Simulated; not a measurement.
# Charge state +1 of Ag_Al in AlN (P6_3mc)

One charge state (+1) of a substitutional impurity in AlN (P6_3mc), run in a cell of 72 host atoms with 1 Al taken out and 1 Ag put in.

Calculated with an electronic-structure code; plane-wave PAW DFT, r2SCAN; relaxation and single points of a defect supercell at fixed charge in a uniform background.

## (1) Set-up

The cell holds 72 atoms: 35 Al, 36 N and 1 Ag. Cell: a = 9.320 Å, b = 9.320 Å, c = 9.956 Å, α = 90.0°, β = 90.0°, γ = 120.0°. It derives from AlN (space group P6_3mc). Nearest the centre at fractional (0.444, 0.556, 0.500): Ag34 at 0.00 Å, N11 at 1.89 Å, N43 at 1.89 Å, N35 at 1.89 Å, N40 at 1.90 Å, Al9 at 3.07 Å, Al13 at 3.07 Å, Al41 at 3.07 Å. The cell carries charge +1.

Structure file:

```xyz
72
Lattice="9.3196 0.0000 0.0000 -4.6598 8.0710 0.0000 0.0000 0.0000 9.9565" Properties=species:S:1:pos:R:3 pbc="T T T"
Al    1.5533    0.8968    2.4852
Al    0.0000    1.7936    4.9743
N     1.5533    0.8968    4.3848
N     0.0000    1.7936    1.8957
Al    1.5533    0.8968    7.4634
Al    0.0000    1.7936    9.9525
N     1.5533    0.8968    9.3631
N     0.0000    1.7936    6.8739
Al    0.0000    3.5871    2.4852
Al   -1.5533    4.4839    4.9743
N     0.0000    3.5871    4.3848
N    -1.5533    4.4839    1.8957
Al    0.0000    3.5871    7.4634
Al   -1.5533    4.4839    9.9525
N     0.0000    3.5871    9.3631
N    -1.5533    4.4839    6.8739
Al   -1.5533    6.2774    2.4852
Al   -3.1065    7.1742    4.9743
N    -1.5533    6.2774    4.3848
N    -3.1065    7.1742    1.8957
Al   -1.5533    6.2774    7.4634
Al   -3.1065    7.1742    9.9525
N    -1.5533    6.2774    9.3631
N    -3.1065    7.1742    6.8739
Al    4.6598    0.8968    2.4852
Al    3.1065    1.7936    4.9743
N     4.6598    0.8968    4.3848
N     3.1065    1.7936    1.8957
Al    4.6598    0.8968    7.4634
Al    3.1065    1.7936    9.9525
N     4.6598    0.8968    9.3631
N     3.1065    1.7936    6.8739
Al    3.1065    3.5871    2.4852
Ag    1.5533    4.4839    4.9743
N     3.1065    3.5871    4.3848
N     1.5533    4.4839    1.8957
Al    3.1065    3.5871    7.4634
Al    1.5533    4.4839    9.9525
N     3.1065    3.5871    9.3631
N     1.5533    4.4839    6.8739
Al    1.5533    6.2774    2.4852
Al    0.0000    7.1742    4.9743
N     1.5533    6.2774    4.3848
N     0.0000    7.1742    1.8957
Al    1.5533    6.2774    7.4634
Al    0.0000    7.1742    9.9525
N     1.5533    6.2774    9.3631
N     0.0000    7.1742    6.8739
Al    7.7663    0.8968    2.4852
Al    6.2130    1.7936    4.9743
N     7.7663    0.8968    4.3848
N     6.2130    1.7936    1.8957
Al    7.7663    0.8968    7.4634
Al    6.2130    1.7936    9.9525
N     7.7663    0.8968    9.3631
N     6.2130    1.7936    6.8739
Al    6.2130    3.5871    2.4852
Al    4.6598    4.4839    4.9743
N     6.2130    3.5871    4.3848
N     4.6598    4.4839    1.8957
Al    6.2130    3.5871    7.4634
Al    4.6598    4.4839    9.9525
N     6.2130    3.5871    9.3631
N     4.6598    4.4839    6.8739
Al    4.6598    6.2774    2.4852
Al    3.1065    7.1742    4.9743
N     4.6598    6.2774    4.3848
N     3.1065    7.1742    1.8957
Al    4.6598    6.2774    7.4634
Al    3.1065    7.1742    9.9525
N     4.6598    6.2774    9.3631
N     3.1065    7.1742    6.8739
```

Known beforehand: the electronic dielectric constant, (4.49, 4.49, 4.72), and the static one, (8.15, 8.15, 9.65), computed on the host (DFPT, PBEsol, on the r2SCAN cell), and a cell off the functional's own equilibrium shifts the ionic part.

The cell's shortest repeat is 9.3 Å.

Spin is on, and the cell's moment is fixed at 3 μB.

## (2) Geometry, r2SCAN

Random displacements of about 0.05 Å break the site symmetry at the start, so that the relaxation can reach a distorted minimum if there is one. Forces are taken at one point at (¼, ¼, ¼). The cell holds 1 electron fewer than the neutral one, with a uniform background that keeps it neutral on the whole. The moment is locked at 3 μB to get this spin state; other moments, where tried, are runs of their own.

The input, qp1_M3.relax/input.yaml:

```yaml
crystal:
  lattice:
    - [9.31956554, 9.0e-08, 0.0]
    - [-4.65978284, 8.07098046, 0.0]
    - [0.0, 0.0, 9.95647772]
  atoms:
    - { symbol: Al, position: [0.22222222, 0.11111111, 0.24960167] }
    - { symbol: Al, position: [0.11111111, 0.22222222, 0.49960167] }
    - { symbol: "N", position: [0.22222222, 0.11111111, 0.44039833] }
    - { symbol: "N", position: [0.11111111, 0.22222222, 0.19039833] }
    - { symbol: Al, position: [0.22222222, 0.11111111, 0.74960167] }
    - { symbol: Al, position: [0.11111111, 0.22222222, 0.99960167] }
    - { symbol: "N", position: [0.22222222, 0.11111111, 0.94039833] }
    - { symbol: "N", position: [0.11111111, 0.22222222, 0.69039833] }
    - { symbol: Al, position: [0.22222222, 0.44444444, 0.24960167] }
    - { symbol: Al, position: [0.11111111, 0.55555556, 0.49960167] }
    - { symbol: "N", position: [0.22222222, 0.44444444, 0.44039833] }
    - { symbol: "N", position: [0.11111111, 0.55555556, 0.19039833] }
    - { symbol: Al, position: [0.22222222, 0.44444444, 0.74960167] }
    - { symbol: Al, position: [0.11111111, 0.55555556, 0.99960167] }
    - { symbol: "N", position: [0.22222222, 0.44444444, 0.94039833] }
    - { symbol: "N", position: [0.11111111, 0.55555556, 0.69039833] }
    - { symbol: Al, position: [0.22222222, 0.77777778, 0.24960167] }
    - { symbol: Al, position: [0.11111111, 0.88888889, 0.49960167] }
    - { symbol: "N", position: [0.22222222, 0.77777778, 0.44039833] }
    - { symbol: "N", position: [0.11111111, 0.88888889, 0.19039833] }
    - { symbol: Al, position: [0.22222222, 0.77777778, 0.74960167] }
    - { symbol: Al, position: [0.11111111, 0.88888889, 0.99960167] }
    - { symbol: "N", position: [0.22222222, 0.77777778, 0.94039833] }
    - { symbol: "N", position: [0.11111111, 0.88888889, 0.69039833] }
    - { symbol: Al, position: [0.55555556, 0.11111111, 0.24960167] }
    - { symbol: Al, position: [0.44444444, 0.22222222, 0.49960167] }
    - { symbol: "N", position: [0.55555556, 0.11111111, 0.44039833] }
    - { symbol: "N", position: [0.44444444, 0.22222222, 0.19039833] }
    - { symbol: Al, position: [0.55555556, 0.11111111, 0.74960167] }
    - { symbol: Al, position: [0.44444444, 0.22222222, 0.99960167] }
    - { symbol: "N", position: [0.55555556, 0.11111111, 0.94039833] }
    - { symbol: "N", position: [0.44444444, 0.22222222, 0.69039833] }
    - { symbol: Al, position: [0.55555556, 0.44444444, 0.24960167] }
    - { symbol: Ag, position: [0.44444444, 0.55555556, 0.49960167] }
    - { symbol: "N", position: [0.55555556, 0.44444444, 0.44039833] }
    - { symbol: "N", position: [0.44444444, 0.55555556, 0.19039833] }
    - { symbol: Al, position: [0.55555556, 0.44444444, 0.74960167] }
    - { symbol: Al, position: [0.44444444, 0.55555556, 0.99960167] }
    - { symbol: "N", position: [0.55555556, 0.44444444, 0.94039833] }
    - { symbol: "N", position: [0.44444444, 0.55555556, 0.69039833] }
    - { symbol: Al, position: [0.55555556, 0.77777778, 0.24960167] }
    - { symbol: Al, position: [0.44444444, 0.88888889, 0.49960167] }
    - { symbol: "N", position: [0.55555556, 0.77777778, 0.44039833] }
    - { symbol: "N", position: [0.44444444, 0.88888889, 0.19039833] }
    - { symbol: Al, position: [0.55555556, 0.77777778, 0.74960167] }
    - { symbol: Al, position: [0.44444444, 0.88888889, 0.99960167] }
    - { symbol: "N", position: [0.55555556, 0.77777778, 0.94039833] }
    - { symbol: "N", position: [0.44444444, 0.88888889, 0.69039833] }
    - { symbol: Al, position: [0.88888889, 0.11111111, 0.24960167] }
    - { symbol: Al, position: [0.77777778, 0.22222222, 0.49960167] }
    - { symbol: "N", position: [0.88888889, 0.11111111, 0.44039833] }
    - { symbol: "N", position: [0.77777778, 0.22222222, 0.19039833] }
    - { symbol: Al, position: [0.88888889, 0.11111111, 0.74960167] }
    - { symbol: Al, position: [0.77777778, 0.22222222, 0.99960167] }
    - { symbol: "N", position: [0.88888889, 0.11111111, 0.94039833] }
    - { symbol: "N", position: [0.77777778, 0.22222222, 0.69039833] }
    - { symbol: Al, position: [0.88888889, 0.44444444, 0.24960167] }
    - { symbol: Al, position: [0.77777778, 0.55555556, 0.49960167] }
    - { symbol: "N", position: [0.88888889, 0.44444444, 0.44039833] }
    - { symbol: "N", position: [0.77777778, 0.55555556, 0.19039833] }
    - { symbol: Al, position: [0.88888889, 0.44444444, 0.74960167] }
    - { symbol: Al, position: [0.77777778, 0.55555556, 0.99960167] }
    - { symbol: "N", position: [0.88888889, 0.44444444, 0.94039833] }
    - { symbol: "N", position: [0.77777778, 0.55555556, 0.69039833] }
    - { symbol: Al, position: [0.88888889, 0.77777778, 0.24960167] }
    - { symbol: Al, position: [0.77777778, 0.88888889, 0.49960167] }
    - { symbol: "N", position: [0.88888889, 0.77777778, 0.44039833] }
    - { symbol: "N", position: [0.77777778, 0.88888889, 0.19039833] }
    - { symbol: Al, position: [0.88888889, 0.77777778, 0.74960167] }
    - { symbol: Al, position: [0.77777778, 0.88888889, 0.99960167] }
    - { symbol: "N", position: [0.88888889, 0.77777778, 0.94039833] }
    - { symbol: "N", position: [0.77777778, 0.88888889, 0.69039833] }
  host:
    repeats: [3, 3, 2]
    atoms:
      - { symbol: Al, position: [0.66666667, 0.33333333, 0.49920333] }
      - { symbol: Al, position: [0.33333333, 0.66666667, 0.99920333] }
      - { symbol: "N", position: [0.66666667, 0.33333333, 0.88079667] }
      - { symbol: "N", position: [0.33333333, 0.66666667, 0.38079667] }
total_charge: 1
basis:
  ecutwfc: 500
  xc_grid: 2
hamiltonian:
  xc: r2scan
  pseudopotentials: { kind: paw, paw: { folder: soft_1 } }
kpoints:
  mp_grid: { grid: [1, 1, 1], shift: [0.25, 0.25, 0.25] }
magnetization:
  spin_polarized: true
  initial_magnetization: 3
  spin_locking: { lock_magnetization: hard }
scf:
  occupations: { method: fixed }
  max_iter: 60
output:
  forces: true
  charged_corrections:
    epsilon: [4.49, 4.49, 4.72]
    static_epsilon: [8.15, 8.15, 9.65]
    defect_position: [0.444444, 0.555556, 0.499602]
relax:
  f_tol: 0.02
  max_steps: 80
  random_displacement: { amplitude: 0.05, seed: 8279 }
checkpoint:
  write: "../qp1_M3.relax.run"
  compress: false
  write_wavefunctions: true
  write_every: 100000
```

The run is started by

```bash
$ dft run input.yaml --threads 4 --pin off --max-ram 15073MiB --backend cpu --events-out ev --progress --plain --runs-dir out
```

Numbers of over 12 decimals in the logs are rounded to 6 here.

The program printed:

```text
[... repeated set-up lines and file paths are left out, and long positions are rounded to six places ...]
Warning: This run holds its total moment fixed (magnetization.spin_locking.lock_magnetization: hard) and mixes its density by anderson or broyden (scf.mixing.algorithm, typed or taken by auto). [...]
Engine: dft, aarch64-unknown-linux-gnu
Pseudopotentials: kind: paw
Pseudopotential: Al, paw, valence charge 3, recommended cutoff 500 eV (meta_gga), soft_1/Al.paw
Pseudopotential: N, paw, valence charge 5, recommended cutoff 500 eV (meta_gga), soft_1/N.paw
Pseudopotential: Ag, paw, valence charge 19, recommended cutoff 500 eV (meta_gga), soft_1/Ag.paw
Functional definition: r2SCAN
  parameter k0 = 0.174
  parameter k1 = 0.065
  parameter a1 = 4.9479
  exchange = r2scan_x(k0 = k0, k1 = k1, a1 = a1)
  correlation = r2scan_c
Crystal: 72 atoms, lattice volume = 748.907 Å³
Basis set: ecut = 500 eV, 18913 PW (Γ), exchange–correlation on 144×144×150 points (8 copies of the dense FFT grid, shifted against one another)
Bands: 225, of which v1, the nominal top of the filled ones, is band 152 counted from 1 (151 counted from 0)
Symmetry: 1 space group operations
k-points: 1
Non-local potential: Al, projectors of the file, l = 0: 2, l = 1: 2, l = 2: 1
Non-local potential: N, projectors of the file, l = 0: 2, l = 1: 2, l = 2: 1
Non-local potential: Ag, projectors of the file, l = 0: 3, l = 1: 2, l = 2: 2, l = 3: 1
PAW form: soft (Blöchl's): semilocal exchange-correlation on the pseudo side does not see the compensation charge
PAW frozen core: Al, regenerated for the run's functional (the file was generated under x = pbe(κ = 0.804, μ = 0.219515), c = pbe(β = 0.066725))
PAW frozen core: N, regenerated for the run's functional (the file was generated under x = pbe(κ = 0.804, μ = 0.219515), c = pbe(β = 0.066725))
PAW frozen core: Ag, regenerated for the run's functional (the file was generated under x = pbe(κ = 0.804, μ = 0.219515), c = pbe(β = 0.066725))
PAW one-centre angular grid: Al, 302 points (default); XC on 160 Gauss nodes
PAW one-centre angular grid: N, 302 points (default); XC on 160 Gauss nodes
PAW one-centre angular grid: Ag, 590 points (default); XC on 160 Gauss nodes
Initial density: superposition of atomic densities (chi_scale 0.1, normalization cell, long waves kept (reshape's long-wave potential 0.27 eV rms))
Starting moments: Σ|m| = 3 μB on 72 of 72 sites
Initial wavefunctions: pseudopotential atomic-orbital guess
Functional: x = r2scan, c = r2scan; τ floored in thin density (d = 2e-4 eV/Å³)
SCF iter   1: F=—  HF=-40522.409168 eV  |F-HF|=—  |Δ(HF+E_count)|=         —  Δρ=6.93e-2 (↑6.93e-2 ↓6.91e-2)  dr2=1.68e2  dr2_τ=4.93e0  dr2_m=1.32e0  M=3.000 μB ∫|m|=3.027 μB  β_m=1.20  ethr=3.10e-3  ⟨swp⟩=5.0  Hψ=1390  notcnv=0  defer=132
preconditioner: auto → Resta (q_TF=auto, 2.346 Å⁻¹)  ε∞=3.4  [insulator: Δε(μ)=0.927 eV  Ē_g=15.074 eV  n_scr=162 (ndim 8)  ℏωp=23.3 eV  f_vac=0.000  ε∞_Penn≈3.4]
spin=Collinear: Resta preconditioning applied to the charge; magnetization (m = ρ↑ − ρ↓) channel mixes plain (no charge-response kernel on spin).
SCF iter   2: F=—  HF=-40488.898739 eV  |F-HF|=—  |Δ(HF+E_count)|=    3.35e1  Δρ=3.56e-2 (↑3.56e-2 ↓3.54e-2)  dr2=4.57e1  dr2_τ=3.89e-1  dr2_m=9.76e-2  M=3.000 μB ∫|m|=3.117 μB  β_m=1.20  ethr=3.10e-3  ⟨swp⟩=3.0  Hψ=773  notcnv=0  defer=143  κ⁻¹=1.0e0(r=1)
SCF iter   3: F=—  HF=-40484.843763 eV  |F-HF|=—  |Δ(HF+E_count)|=    4.05e0  Δρ=1.82e-2 (↑1.82e-2 ↓1.78e-2)  dr2=6.10e0  dr2_τ=6.04e-2  dr2_m=7.16e-2  M=3.000 μB ∫|m|=3.143 μB  β_m=1.20  ethr=3.10e-3  ⟨swp⟩=2.5  Hψ=694  notcnv=0  defer=142  κ⁻¹=8.0e-2(r=2)
SCF iter   4: F=—  HF=-40485.507661 eV  |F-HF|=—  |Δ(HF+E_count)|=   6.64e-1  Δρ=1.21e-2 (↑1.21e-2 ↓1.21e-2)  dr2=2.23e0  dr2_τ=3.25e-2  dr2_m=3.45e-3  M=3.000 μB ∫|m|=3.153 μB  β_m=1.20  ethr=2.01e-3  ⟨swp⟩=2.0  Hψ=394  notcnv=0  defer=143  κ⁻¹=8.5e-3(r=3)
SCF iter   5: F=—  HF=-40485.726857 eV  |F-HF|=—  |Δ(HF+E_count)|=   2.19e-1  Δρ=3.26e-3 (↑3.07e-3 ↓3.26e-3)  dr2=1.61e-1  dr2_τ=3.17e-3  dr2_m=2.43e-3  M=3.000 μB ∫|m|=3.130 μB  β_m=1.20  ethr=7.37e-4  ⟨swp⟩=2.0  Hψ=316  notcnv=0  defer=142  κ⁻¹=1.9e-3(r=4)
SCF iter   6: F=—  HF=-40485.756026 eV  |F-HF|=—  |Δ(HF+E_count)|=   2.92e-2  Δρ=1.03e-3 (↑9.69e-4 ↓1.03e-3)  dr2=1.48e-2  dr2_τ=3.51e-4  dr2_m=7.32e-4  M=3.000 μB ∫|m|=3.129 μB  β_m=1.20  ethr=5.32e-5  ⟨swp⟩=2.5  Hψ=575  notcnv=0  defer=143  κ⁻¹=3.0e-4(r=5)
SCF iter   7: F=—  HF=-40485.757874 eV  |F-HF|=—  |Δ(HF+E_count)|=   1.85e-3  Δρ=6.53e-4 (↑6.53e-4 ↓6.44e-4)  dr2=6.10e-3  dr2_τ=1.27e-4  dr2_m=4.43e-5  M=3.000 μB ∫|m|=3.132 μB  β_m=1.20  ethr=4.87e-6  ⟨swp⟩=2.0  Hψ=464  notcnv=0  defer=143  κ⁻¹=3.8e-5(r=6)
SCF iter   8: F=—  HF=-40485.758672 eV  |F-HF|=—  |Δ(HF+E_count)|=   7.98e-4  Δρ=3.13e-4 (↑2.88e-4 ↓3.13e-4)  dr2=1.45e-3  dr2_τ=2.68e-5  dr2_m=1.00e-5  M=3.000 μB ∫|m|=3.133 μB  β_m=1.20  ethr=2.01e-6  ⟨swp⟩=3.0  Hψ=753  notcnv=0  defer=143  κ⁻¹=4.2e-6(r=7)
SCF iter   9: F=—  HF=-40485.759056 eV  |F-HF|=—  |Δ(HF+E_count)|=   3.83e-4  Δρ=8.09e-5 (↑6.71e-5 ↓8.09e-5)  dr2=1.56e-4  dr2_τ=2.08e-6  dr2_m=2.64e-6  M=3.000 μB ∫|m|=3.131 μB  β_m=1.20  ethr=4.77e-7  ⟨swp⟩=2.0  Hψ=578  notcnv=0  defer=143  κ⁻¹=6.2e-7(r=8)
[...]
relax step   7: F+E_penalty+E_count = -40489.51457927 eV  Δ(F+E_penalty+E_count) = -1.398e-8 eV  max|allowed force component| = 4.364e-3 eV/Å  Δτ_max = 0.0000 Å  (2 SCF iters, accepted)
NSCF: frozen V_eff on 1 k-points
the band table was solved once a step of the walk had ended and its energy, with any forces and stress, was formed, with the checks that follow a solve (2411 applications of the Hamiltonian). They found nothing against the state; [...]
iter 1 solved again at ethr=1.73e-11 eV; its pass at ethr=3.10e-3 eV (dr2=5.23e-8 eV) is discarded
SCF iter   1: F=—  HF=-40489.514579 eV  |F-HF|=—  |Δ(HF+E_count)|=         —  Δρ=1.53e-6 (↑1.35e-6 ↓1.53e-6)  dr2=5.24e-8  dr2_τ=4.54e-10  dr2_m=5.17e-10  M=3.000 μB ∫|m|=3.185 μB  β_m=1.20  ethr=1.73e-11  ⟨swp⟩=1.0  Hψ=1250  notcnv=0
SCF iter   2: F=-40489.514579 eV  HF=-40489.514579 eV  |F-HF|=1.13e-8  |Δ(HF+E_count)|=   9.19e-9  Δρ=1.06e-6 (↑1.04e-6 ↓1.06e-6)  dr2=2.91e-8  dr2_τ=2.32e-10  dr2_m=2.97e-11  M=3.000 μB ∫|m|=3.185 μB  ethr=1.73e-11  ⟨swp⟩=2.0  Hψ=761  notcnv=0
SCF 8 converged in 2 iterations: F = -40489.514579 eV  dr2 = 2.91e-8
NSCF: frozen V_eff on 1 k-points
the band table was solved once a step of the walk had ended and its energy, with any forces and stress, was formed, with the checks that follow a solve (1602 applications of the Hamiltonian). They found nothing against the state; [...]
SCF converged after 2 iterations
Stability not checked: this state was not tested for a lower state beside it, because the mixer in use, unlike msr1, does not test its closes by its own steps (another_mixer; see scf.mixing.algorithm and scf.lower_state_search)
Magnetization: 3.0000 μB (153.0000 up, 150.0000 down)
Absolute magnetization: 3.1901 μB (∫|ρ↑−ρ↓|, with the PAW one-centre terms)
Spin contamination: 0.0170 ħ² per cell (⟨S²⟩ above its minimum at these occupations)
Per-site moments (μB) at R_I (Å): [(-1.1039437842881731e-5, 0.776466), (0.00138464, 0.769563), (0.00225483, 0.774100), [... 69 left out ...]
Free energy (F): -40489.514579 eV
Harris-Foulkes:  -40489.514579 eV  (|F-HF|=1.13e-8)
Internal energy: -40489.514579 eV  (E = F + TS)
E sigma→0 (E₀):  -40489.514579 eV
Fermi energy:    7.160546 (↑ 7.160546, ↓ 6.892941) eV
--- Per-component energies (eV) ---
  E_band       = 20.383124
  E_kinetic    = 6108.718060
  E_local      = -11669.300564  (includes V_loc(G=0)·N_el)
  E_nonlocal   = 1596.312855
  E_hartree    = 4781.300386
  E_xc         = -3572.368008
  E_vxc        = -4420.099651  (∫ρ·V_xc dr)
  E_paw        = -25279.098193  (= ΣΔE_a)
  E_vpaw       = -1398.206614  (= ΣTr[D̂ρ^β])
  E_aug_tail   = 0.000494  (compensation charges beyond the density's cutoff)
  E_vtau       = 240.358370  (kinetic-family band-sum trace: ∫τ·v_τ [+ j·A + Jᵃ·Aᵃ] dr)
  E_ewald      = -12451.402187
  E_core_change = -3.677422  (= ΣΔE_core)
  E_smearing   = -0.000000  (= −TS)
  E_closure    = -0.000000  (closes the sum)
  E_deformation_potential = 17.419118  (in the stress; not in F)
  Σ components = -40489.514579   (vs F -40489.514579, Δ=0.00e0)
--- Forces (eV/Å), atoms counted from 1 ---
  atom   1  Al     0.00012200     0.00014450     0.00031801
  atom   2  Al    -0.00105177     0.00370202    -0.00149330
  [... 6 atoms left out ...]
  atom   9  Al     0.00102324     0.00120570    -0.00310797
  [... 1 atom left out ...]
  atom  11  N     -0.00158946     0.00007014     0.00047828
  [... 1 atom left out ...]
  atom  13  Al    -0.00295231    -0.00145270     0.00179214
  [... 20 atoms left out ...]
  atom  34  Ag    -0.00018524     0.00016175     0.00261202
  atom  35  N      0.00120487    -0.00042324     0.00059742
  [... 1 atom left out ...]
  atom  37  Al     0.00275254    -0.00198021     0.00173232
  [... 2 atoms left out ...]
  atom  40  N      0.00013384    -0.00002343    -0.00214460
  atom  41  Al    -0.00046154    -0.00216940    -0.00214119
  [... 1 atom left out ...]
  atom  43  N     -0.00058285     0.00136496     0.00053439
  [... 1 atom left out ...]
  atom  45  Al    -0.00035243     0.00330891     0.00141259
  [... 27 atoms left out ...]
  max |Σ_I F_I| component: 3.12e-2 eV/Å
--- Charged-cell corrections in eV (Makov–Payne, q = +1.000 e, ε = [8.150, 8.150, 9.650]) ---
  F (periodic)     = -40489.514579  (uncorrected; the corrections below are reported, never added to it)
  E_corr1          = +0.262777  (monopole, q²α_M/2ε̄L, of the cell on which ε is isotropic)
  F Makov-Payne    = -40489.251802  (F + E_corr1; no measured alignment; for a localised charge, not one spread in a band: unchecked)
  no potential alignment in this run, which stands beside a crystal: run the host's input off dft write-host-input, and read the two finished runs by dft place-levels (neither reads a slab, a wire or a sheet, whose cell leaves a vacuum)
--- Band table (eV) ---
  k-point 0 ↑: bands = ["-87.4076", "-50.0223", "-50.0052", "-49.9453", [... 217 left out ...] "18.0717", "18.2060", "18.2483", "18.3221"]
  k-point 0 ↓: bands = ["-86.7676", "-49.3630", "-49.3611", "-49.3222", [... 217 left out ...] "18.1353", "18.2717", "18.3140", "18.3822"]
--- Relaxed structure (7 steps of the walk, 7 accepted, 0 SCFs on fresh bases) ---
  F+E_penalty+E_count = -40489.51457927 eV   max|allowed force component| = 4.364e-3 eV/Å
  atoms:
    - { symbol: Al, position: [0.222093, 0.111030, 0.249561] }
    - { symbol: Al, position: [0.107263, 0.217087, 0.501407] }
    [... 6 atoms left out ...]
    - { symbol: Al, position: [0.219951, 0.443690, 0.243062] }
    [... 1 atom left out ...]
    - { symbol: N, position: [0.197292, 0.433060, 0.432658] }
    [... 1 atom left out ...]
    - { symbol: Al, position: [0.216356, 0.441757, 0.754221] }
    [... 20 atoms left out ...]
    - { symbol: Ag, position: [0.445355, 0.554923, 0.499678] }
    - { symbol: N, position: [0.568762, 0.431448, 0.432382] }
    [... 1 atom left out ...]
    - { symbol: Al, position: [0.558455, 0.441670, 0.754414] }
    [... 2 atoms left out ...]
    - { symbol: N, position: [0.444552, 0.555506, 0.713139] }
    - { symbol: Al, position: [0.556632, 0.780385, 0.243073] }
    [... 1 atom left out ...]
    - { symbol: N, position: [0.567313, 0.803012, 0.432609] }
    [... 1 atom left out ...]
    - { symbol: Al, position: [0.558395, 0.783751, 0.754254] }
    [... 27 atoms left out ...]
```

Wall time 3.9 min (4 threads of Arm Neoverse V1, shared host); peak memory 2.8 GiB; 15 min of CPU time.

(Continued in part 2 of 2.)

[Logs are printed without paths, hosts, clocks, repeated set-up lines and the standing remarks that a program may print on its own settings, such as how far it seeks lower states.]

[Hosts, paths, dates, database ids (printed as entryN), source tags and the programs' standing remarks are cut or masked in the printed files.]

[A defect's name tells the site on which it was built; relaxed atoms can leave that site.]

[For some hosts the program warned that the k-mesh of the response run may be too coarse for force constants and the static dielectric constant; such warnings are not shown here.]
